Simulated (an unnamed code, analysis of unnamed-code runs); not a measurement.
# Sn_Li in LiCl (Fm-3m), charge +1, part 2 of 2

Wanted: the geometry of Sn_Li at charge +1 in LiCl (Fm-3m), and the states that it brings. We take a cell of 64 host atoms with 1 Li taken out and 1 Sn put in.

unnamed code; plane-wave PAW DFT, r2SCAN; relaxation and single points of a defect supercell at fixed charge in a uniform background.

So far: The structure; Relaxation, r2SCAN.

### 3. Single point

Level of this step: plane-wave PAW DFT, r2SCAN; single point of a charged defect supercell on the structure relaxed with r2SCAN (unnamed code).

This run also reports how far each state near the gap is spread.

The input, qp1.point/input.yaml:

```yaml
crystal:
  checkpoint: "../qp1.relax_smeared.run"
  host: checkpoint
total_charge: 1
basis:
  ecutwfc: 500
  xc_grid: 2
hamiltonian:
  xc: r2scan
kpoints:
  mp_grid: { grid: [1, 1, 1] }
scf:
  occupations: { method: fermi_dirac, width: 0.01 }
  max_iter: 100
output:
  forces: true
  eigenvalues: true
  charged_corrections:
    epsilon: 3.15
    static_epsilon: 9.36
    defect_position: [0.5, 0.5, 0.5]
  eigenstates: { localisation: true }
  populations: true
  band_densities: [{ bands: [v1, v1] }, { bands: [c1, c1] }]
  write_density: true
  write_potential: true
  volumetric_format: npy
checkpoint:
  read: "../qp1.relax_smeared.run"
  write: "../qp1.point.run"
  compress: false
  write_wavefunctions: false
  write_every: 100000
```

Command:

```
$ dft run input.yaml --threads 4 --pin off --max-ram 14131MiB --backend cpu --events-out ev --progress --plain --runs-dir out
```

Numbers of over 12 decimals in the logs are rounded to 6 here.

What it wrote:

```text
[...]
crystal.checkpoint: the structure is that of <dir>, a `relax` run, at its step 5: its result, under r2scan at a charge of 1 e; 64 atoms read, 0 with a starting moment; crystal.structure_sha256 for this input is
[...]
Crystal: 64 atoms, lattice volume = 1068.620 Å³
Basis set: ecut = 500 eV, 27201 PW (Γ), exchange–correlation on 150×150×150 points (8 copies of the dense FFT grid, shifted against one another)
Bands: 229, of which v1, the nominal top of the filled ones, is band 165 counted from 1 (164 counted from 0)
Symmetry: 1 space group operations
[...]
k-points: 1
[...]
SCF iter   1: F=—  HF=-47203.348293 eV  |F-HF|=—  |Δ(HF+E_count)|=         —  Δρ=7.27e-7  dr2=5.48e-9  dr2_τ=2.75e-10  ethr=5.26e-12  ⟨swp⟩=4.0  Hψ=550  notcnv=0
[...]
SCF iter   2: F=-47203.348293 eV  HF=-47203.348293 eV  |F-HF|=1.80e-9  |Δ(HF+E_count)|=   3.23e-9  Δρ=4.58e-7  dr2=2.30e-9  dr2_τ=9.92e-11  ethr=1.66e-12  ⟨swp⟩=6.0  Hψ=959  notcnv=0
SCF 1 converged in 2 iterations: F = -47203.348293 eV  dr2 = 2.30e-9
[...]
SCF converged after 2 iterations
Free energy (F): -47203.348293 eV
[...]
Internal energy: -47203.348293 eV  (E = F + TS)
E sigma→0 (E₀):  -47203.348293 eV
Fermi energy:    5.374203 eV
[...]
--- Forces (eV/Å), atoms counted from 1 ---
  atom   1  Li     0.00074053    -0.00091051    -0.00046838
  atom   2  Li    -0.00016849     0.00020080     0.00023407
  [... 24 atoms left out ...]
  atom  27  Li    -0.00025685     0.00004906    -0.00063050
  atom  28  Li    -0.00006377     0.00008963    -0.00014331
  [... 2 atoms left out ...]
  atom  31  Cl     0.00235380     0.00081341    -0.00011337
  [... 14 atoms left out ...]
  atom  46  Cl    -0.00218390     0.00092674     0.00021711
  [... 6 atoms left out ...]
  atom  53  Cl    -0.00158335    -0.00049275     0.00092839
  [... 3 atoms left out ...]
  atom  57  Sn    -0.00016054    -0.00109289    -0.00039052
  atom  58  Li     0.00037548    -0.00042062    -0.00059571
  [... 2 atoms left out ...]
  atom  61  Cl    -0.00114361     0.00022583    -0.00106294
  atom  62  Cl    -0.00086263    -0.00071640     0.00020757
  atom  63  Cl     0.00079303     0.00081131     0.00096650
  [... 1 atom left out ...]
  max |Σ_I F_I| component: 4.57e-4 eV/Å
--- Charged-cell corrections in eV (Makov–Payne, q = +1.000 e, ε = 3.150 of the electrons, 9.360 with the ions) ---
[...]
E_corr1          = +0.634320  (monopole, q²α_M/2εL)
  F Makov-Payne    = n/a  (the rows are of the electrons' constant alone; dft place-levels tells what screens the charge)
[...]
--- Band table (eV) ---
[...]
--- Löwdin populations: 64 sites ---
  site symbol       q [e]
     0     Li      2.3148
     1     Li      2.3132
  [... 24 atoms left out ...]
    26     Li      2.3139
    27     Li      2.3139
  [... 2 atoms left out ...]
    30     Cl      7.5084
  [... 14 atoms left out ...]
    45     Cl      7.5083
  [... 6 atoms left out ...]
    52     Cl      7.5083
  [... 3 atoms left out ...]
    56     Sn     13.2100
    57     Li      2.3139
  [... 2 atoms left out ...]
    60     Cl      7.5083
    61     Cl      7.5083
    62     Cl      7.5081
  [... 1 atom left out ...]
  spilling = 0.004986 (of n_electrons = 330.000000)
--- Band densities, each state counted as filled ---
  window                                       electrons  max residual (eV)  cut levels
  bands: [v1, v1]                               2.000000             3.1e-9           0
  bands: [c1, c1]                               2.000000             1.9e-5           1
```

It took 9.5 s on 4 threads of Arm Neoverse V1, shared host; peak memory 1.4 GiB.

States next to the filling edge at the first k-point, on the run's own zero (eigenstates.tsv). The participation number counts the atoms that a state is spread over, of 64; bands count from 0.

```
spin  band  energy (eV)  occupation  participation  largest share on  share
both   159        1.517        2.00            9.7               Cl6   0.19
both   160        1.517        2.00            9.7               Cl5   0.17
both   161        1.731        2.00           34.0              Cl22   0.04
both   162        1.731        2.00           33.9              Cl13   0.04
both   163        1.731        2.00           34.2              Cl22   0.04
both   164        3.178        2.00            6.5              Sn57   0.32
both   165        7.581        0.00            4.5              Sn57   0.45
both   166        7.581        0.00            4.4              Sn57   0.45
both   167        7.582        0.00            4.4              Sn57   0.45
both   168        9.127        0.00           58.8              Li12   0.02
both   169        9.252        0.00           55.0              Cl24   0.02
```

Under r2SCAN at the zone centre alone, the highest filled state is spread over 6 of 64 atoms, and the lowest empty one, 4.40 eV above it, is spread over 4 of 64 atoms.

Valence electrons by atom (Löwdin), nearest atoms first, with the excess over far atoms of the same element, which can also hold differences between inequivalent host sites (the log counts sites from 0):

```
atom  distance from the centre (Å)  electrons  excess
Sn57                          0.00     13.210       -
Cl61                          2.72      7.508  -0.119
Cl31                          2.72      7.508  -0.119
Cl62                          2.73      7.508  -0.119
Cl46                          2.73      7.508  -0.119
Cl63                          2.73      7.508  -0.120
Cl53                          2.73      7.508  -0.119
Li27                          3.76      2.314   0.000
```

Smooth density of the highest filled band in the ac plane at fractional y = 0.500, through the centre, with atoms of Li and Cl and Sn within 0.45 Å of it.

Ten even steps from '0' (-0.23 Å⁻³) to '9' (0.12 Å⁻³), each cell a mean:
```
66666666666666666666666666666
66666666666666666666666666666
66666666666667776666666666666
66666666666667987666666666666
66666666666667987666666666666
66666666666667776666666666666
66666666666678997666666666666
66666666666667776666666666666
66666666666666666666666666666
66666666666678887766666666666
66667767876789789866786777666
66678987976796028866897997766
66678877976797358866887887666
66667767766789998766776676666
66666666666677777666666666666
66666666666666666666666666666
66666666666667887666666666666
66666666666678887666666666666
66666666666666776666666666666
66666666666668997666666666666
66666666666667887666666666666
66666666666666766666666666666
66666666666666666666666666666
66666666666666666666666666666
```
Columns run along a (10.2 Å), rows up along c (10.2 Å). Atoms in or near the plane, at fractional coordinates: Li at (0.00, 0.00), Li at (0.24, 0.24), Cl at (0.00, 0.25), Cl at (0.25, 0.00), Li at (0.00, 0.50), Li at (0.24, 0.76), Cl at (0.00, 0.75), Cl at (0.23, 0.50), Li at (0.50, 0.00), Li at (0.76, 0.24), Cl at (0.50, 0.23), Cl at (0.75, 0.00), Sn at (0.50, 0.50), Li at (0.76, 0.76) and more.

Smooth density of the lowest empty band in the ac plane at fractional y = 0.500, through the centre, with atoms of Li and Cl and Sn within 0.45 Å of it.

Ten steps, logarithmic in the rise over the least value, from '_' (0.00 Å⁻³) to '@' (0.10 Å⁻³), each cell a mean:
```
____________..________....::==--::..________....__________
____________..______..::--==++++==--..________..__________
____________________..--==++**++++--::..__________________
____________________..::==++****++--::..__________________
__....______________..::--++****==--..________________..__
__..__________________::++**++****==__________________....
______________________..==######**--______________________
________..________::------------------::..______....______
____..::::....____::==****##****##**++==..____..::::::..__
__..----------------++##%%%%%%%%%%%%##==::------------::..
__--==++++++++****--**%%%%%%####%%%%##====##**==++++====::
::==++****##****##--++%%%%%%@@@@##%%##--**##++******++====
..--++++****++**##--++%%%%##@@%%##%%##--++##**++****++==--
__::--========++++--**%%@@%%##%%%%%%##==--++++========--..
__..::----::::::..--++##%%%%%%%%%%##**==::..::::::--::::__
____........______::==++++++==++++++==--..______........__
..________________..::::--++**++==::::....________________
______________________..++##**##**--______________________
__....________________::==++++++++--..________________....
____________________..::==++##**==--::..__________________
____________________..--==++****++--::..__________________
____________________..::==++++++==--::..__________________
____________..________..::--====--::..______....__________
________________..________..--::..______..________________
```
Columns run along a (10.2 Å), rows up along c (10.2 Å). Atoms in or near the plane, at fractional coordinates: Li at (0.00, 0.00), Li at (0.24, 0.24), Cl at (0.00, 0.25), Cl at (0.25, 0.00), Li at (0.00, 0.50), Li at (0.24, 0.76), Cl at (0.00, 0.75), Cl at (0.23, 0.50), Li at (0.50, 0.00), Li at (0.76, 0.24), Cl at (0.50, 0.23), Cl at (0.75, 0.00), Sn at (0.50, 0.50), Li at (0.76, 0.76) and more.

Valence density in the ac plane at fractional y = 0.500, through the centre, with atoms of Li and Cl and Sn within 0.45 Å of it. It is the smooth field of the valence electrons, not physical close to the nuclei.

Ten steps, logarithmic in the rise over the least value, from '_' (0 e/Å³) to '@' (13 e/Å³), each cell a mean:
```
##==__..::==++==++==::..__==##**::__..--++++==++==::__..**
..______..--==++==--..______....____..::====++==::..____..
....______..::::::..____....::::..____....::::::..______..
----::..______..______..::======--::________..______..::--
++++--::__..++++--____::==++++++++--..____==**--__..::==++
::++==::..--##%%++____::==++::==++--..__::##%%**....--++==
==++==::__..++**--____::--++++++==--..____==**--__..--++++
====--..______________..::--====--..________________::--==
::::..______......______..::::::..________......______..::
________..::------..____..------::..__..::------::..______
==::__..--==++++++--....--**####++::..::==++++++==::____--
%%++..::==++==--++==::::++%%@@@@##--::--++++::++++--..::##
##==....--++++++++==::::==##@@%%**--::--==++==++==::..::**
..____..::========::....::==++++--::....--==++==--..______
....____....::::::..____..::::::....____..::::::..______..
----::__________________..::--::::..________________..::--
++++--::____::::______..--==++==--::______..::..__..::==++
--++==::..::####++____::==++==++++--..__::**%%++__..--++==
==++==::..::##%%++____::==++--==++--..__::**%%++__..--++++
++==--..____::--..____..--++++++==::..____::--..____::--==
::::..______......______..------::..____........______..::
________..::------::..____......______..::------..________
==::____::==++++++==::____..==--____..--==++++++--..____--
%%++....--++++::++++--..__++%%##--__..==++==--++==::__::##
```
Columns run along a (10.2 Å), rows up along c (10.2 Å). Atoms in or near the plane, at fractional coordinates: Li at (0.00, 0.00), Li at (0.24, 0.24), Cl at (0.00, 0.25), Cl at (0.25, 0.00), Li at (0.00, 0.50), Li at (0.24, 0.76), Cl at (0.00, 0.75), Cl at (0.23, 0.50), Li at (0.50, 0.00), Li at (0.76, 0.24), Cl at (0.50, 0.23), Cl at (0.75, 0.00), Sn at (0.50, 0.50), Li at (0.76, 0.76) and more.

From the caveats of place-levels on the r2SCAN run of this state at the zone centre alone, each cut to its opening words:

- charge +1: its only k-point is the zone centre, where a defect's energies can be off by tenths of an eV or more

### 4. What came out

- charge: +1
- total moment: none, the run has no spin polarisation
- energy gained in the first finished relaxation of this state as set up: 1.35 eV, from the randomly displaced start
- largest displacement from the ideal sites: 0.17 Å
- neighbours of Sn57: Cl 2.73, Cl 2.73, Cl 2.73, Cl 2.73, Cl 2.73, Cl 2.73 Å
- correction by place-levels, image charge and alignment (r2SCAN): 0.53 eV
- move of Sn57 off its site: 0.00 Å
- highest filled state at the first k-point: spread over 6 of 64 atoms
- lowest empty state at the first k-point: 4.40 eV above it, spread over 4 of 64 atoms

**Reading.** At charge +1 the cell relaxes by 1.35 eV from its start (a figure that depends in part on that start) in its first finished relaxation; after the last one (r2SCAN) atoms stand up to 0.17 Å from the ideal sites; at the first k-point the highest filled state is spread over 6 of 64 atoms and the lowest empty one lies 4.40 eV above it. place-levels (r2SCAN) holds charge +1 at 0 μB, and puts (+2/+1) at 1.24 eV above the valence top, with a gap of 7.29 eV. The energy fell by 1.354 eV from the randomly displaced start; against the sites as typed, Cl31 ends farthest off, by 0.17 Å, once the mean shift is taken out. Against a neutral run at the same places, place-levels reads the difference in charge as narrow (1.12 Å where it is widest against the cell, wide from 1.77 Å); the carrier so read can be that of either run. What this leaves open: sampling at the zone centre alone can move energies of charged and open-shell states by tenths of an eV or more in cells of this size; r2SCAN makes the gap too small and tends to spread out bound carriers; spin–orbit coupling, which can matter with heavy atoms, is left out.

[Logs are printed without paths, hosts, clocks, repeated set-up lines and the standing remarks that a program may print on its own settings, such as how far it seeks lower states.]

[Hosts, paths, dates, database ids (printed as entryN), source tags and the programs' standing remarks are cut or masked in the printed files.]

[A defect's name tells the site on which it was built; relaxed atoms can leave that site.]

[For some hosts the program warned that the k-mesh of the response run may be too coarse for force constants and the static dielectric constant; such warnings are not shown here.]
